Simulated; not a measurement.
# Calculated records

How Mg3Sb2 (P-3m1) expands on warming. Symmetry: P-3m1, No. 164, trigonal system. The conventional cell has a = 4.499 Å, b = 4.499 Å, c = 7.117 Å, α = 90.00°, β = 90.00°, γ = 120.00°. Nearest to Mg lie 4 Sb at 2.79 to 2.90 Å. Nearest to Mg lie 6 Sb at 3.05 Å. Nearest to Sb lie 7 Mg at 2.79 to 3.05 Å. Farther neighbours are not listed. The calculation used DFT LDA, scalar-relativistic, plane waves, PAW; PAW set soft_1, with cutoff 320 eV, 10×10×6 k-mesh, Gaussian occupations, smearing width 0.01 eV, search for lower states off, highest temperature 800 K, menu sort converge, 2×2×1 q-mesh, PAW set soft 1 in one of its runs. The settings of these figures are LDA, 320 eV, k 10×10×6, q 2×2×1, the volume expansion coefficient at 298 K is 59.01 1e-6/K and the C_P at 298 K is 24.37 J/mol-atom/K. The entropy at 298 K is 37.67 J/mol-atom/K and the isothermal bulk modulus at 298 K is 42.43 GPa. The Grüneisen parameter at 298 K is 1.617, the volume at 298 K is 25.41 Å³/atom and the principal linear expansion coefficients at 298 K are 17.66, 17.66, 23.69 1e-6/K. It took 5 runs, 24 min in all on 8 threads of Arm Neoverse V2, shared host (the runs of this entry). Near room temperature Mg3Sb2 expands by 59.0 × 10⁻⁶/K in volume by LDA, with C_P = 24.4 J/(mol K) per mole of atoms and B_T = 42.4 GPa. At some temperatures (first at 750 K) the program's own estimate of the fit error is large against the linear coefficients, so those rows are unreliable. The database entry behind the starting cell differs from later determinations by our own check (about 0.5 % long). The program's warnings: cutoff below recommended and thermal expansion settings. Between 298.15 and 800 K the bulk modulus falls by 31 % and the Grüneisen parameter grows; in this range the quasi-harmonic approximation, which lacks anharmonicity at fixed volume, tends to overshoot. The program warned that the phonons of some cells were interpolated without the dipole term.

[Hosts, paths, dates, database ids (printed as entryN), source tags and the programs' standing remarks are cut or masked in the printed files.]

[A step with changed settings may run another functional than the one named; its input shows which.]
